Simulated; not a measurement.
# AlCo (Pm-3m): mode 4 T1u against volume, fitted and tested on a withheld row

System: AlCo (Pm-3m), 1 Al and 1 Co in the cell. From the study “AlCo (Pm-3m): zone-centre modes under pressure”.

Method: DFT LDA, scalar-relativistic, plane waves, PAW; PAW set soft_1. Settings shared by all rows: cutoff 420 eV. These are harmonic frequencies at zero temperature: anharmonic shifts, linewidths and thermal expansion are left out. The runs are without spin polarisation, although Co often carries a moment. The PAW files were made for PBE; the program adapts parts of them to the functional of the run, but their partial waves stay those of PBE, an approximation that was not tested in this session. Only the zone centre was solved, so an instability at another wavevector cannot show here.

Each mode is tracked from rest by its pattern, and modes that stay within 0.3 cm⁻¹ of each other stand once; shape and atoms are relaxed in each cell where symmetry leaves them free; all runs use 16×16×16 k points and Methfessel-Paxton smearing of 0.2 eV.

The table, with one value held back:

| volume (Å³/atom) | mode 4 T1u (cm⁻¹) |
| --- | --- |
| 9.808 | 413.4 |
| 10.026 | 399.1 |
| 10.244 | ? |
| 10.462 | 371.7 |
| 10.68 | 358.6 |
| 10.789 | 352.2 |
| 10.898 | 345.9 |
| 11.116 | 333.5 |
| 11.334 | 321.5 |
| 11.552 | 309.8 |

**Question.** Choose a law, fit it, and give the withheld mode 4 T1u (volume = 10.244 Å³/atom).

**Law.** A mode obeys ln ω = const − γ ln V where its Grüneisen parameter γ is constant; over this range γ drifts, so a cubic in u = ln(V/10.789) is fitted. In symbols, ln ω = c0 + c1 u + c2 u² + c3 u³, with mode 4 T1u in cm⁻¹.

**Fit.** Least squares on 9 rows gives c0 = 5.8642, c1 = -1.7889, c2 = -1.2251 and c3 = -0.95745.

| volume (Å³/atom) | ln ω | computed | fit | computed − fit |
| --- | --- | --- | --- | --- |
| 9.808 | 6.0244 | 413.4 | 413.41 | -0.01 |
| 10.026 | 5.9892 | 399.1 | 399.09 | 0.01 |
| 10.462 | 5.9181 | 371.7 | 371.71 | -0.01 |
| 10.68 | 5.8822 | 358.6 | 358.61 | -0.01 |
| 10.789 | 5.8642 | 352.2 | 352.20 | 0.00 |
| 10.898 | 5.8461 | 345.9 | 345.88 | 0.02 |
| 11.116 | 5.8096 | 333.5 | 333.51 | -0.01 |
| 11.334 | 5.7730 | 321.5 | 321.49 | 0.01 |
| 11.552 | 5.7359 | 309.8 | 309.80 | 0.00 |

At u = 0 the slope gives γ = −c1 = 1.79, and γ changes by −2 c2 = 2.45 per unit of ln V.

**Prediction.** At volume = 10.244 Å³/atom, the fit gives ln ω = 5.9538, so the law predicts 385.20 cm⁻¹. The computed value is 385.2 cm⁻¹, within one unit of its last digit of the prediction. The row lies between fitted rows, so this is an interpolation.

Wall times in the study that this comes from, which may hold more runs than are used here (LDA, AlCo, 2 atoms, cutoff 420 eV), all on 4 threads of Arm Neoverse N1, shared host:

| run | k-mesh | runs | wall time |
| --- | --- | --- | --- |
| cell relaxation | 14×14×14 | 1 | 5.7 s |
| cell relaxation | 16×16×16 | 1 | 5.1 s |
| DFPT phonons | 16×16×16 | 10 | 13 to 15 s each |
| SCF | 16×16×16 | 9 | 1.4 to 1.7 s each |

[Hosts, paths, dates, database ids (printed as entryN), source tags and the programs' standing remarks are cut or masked in the printed files.]
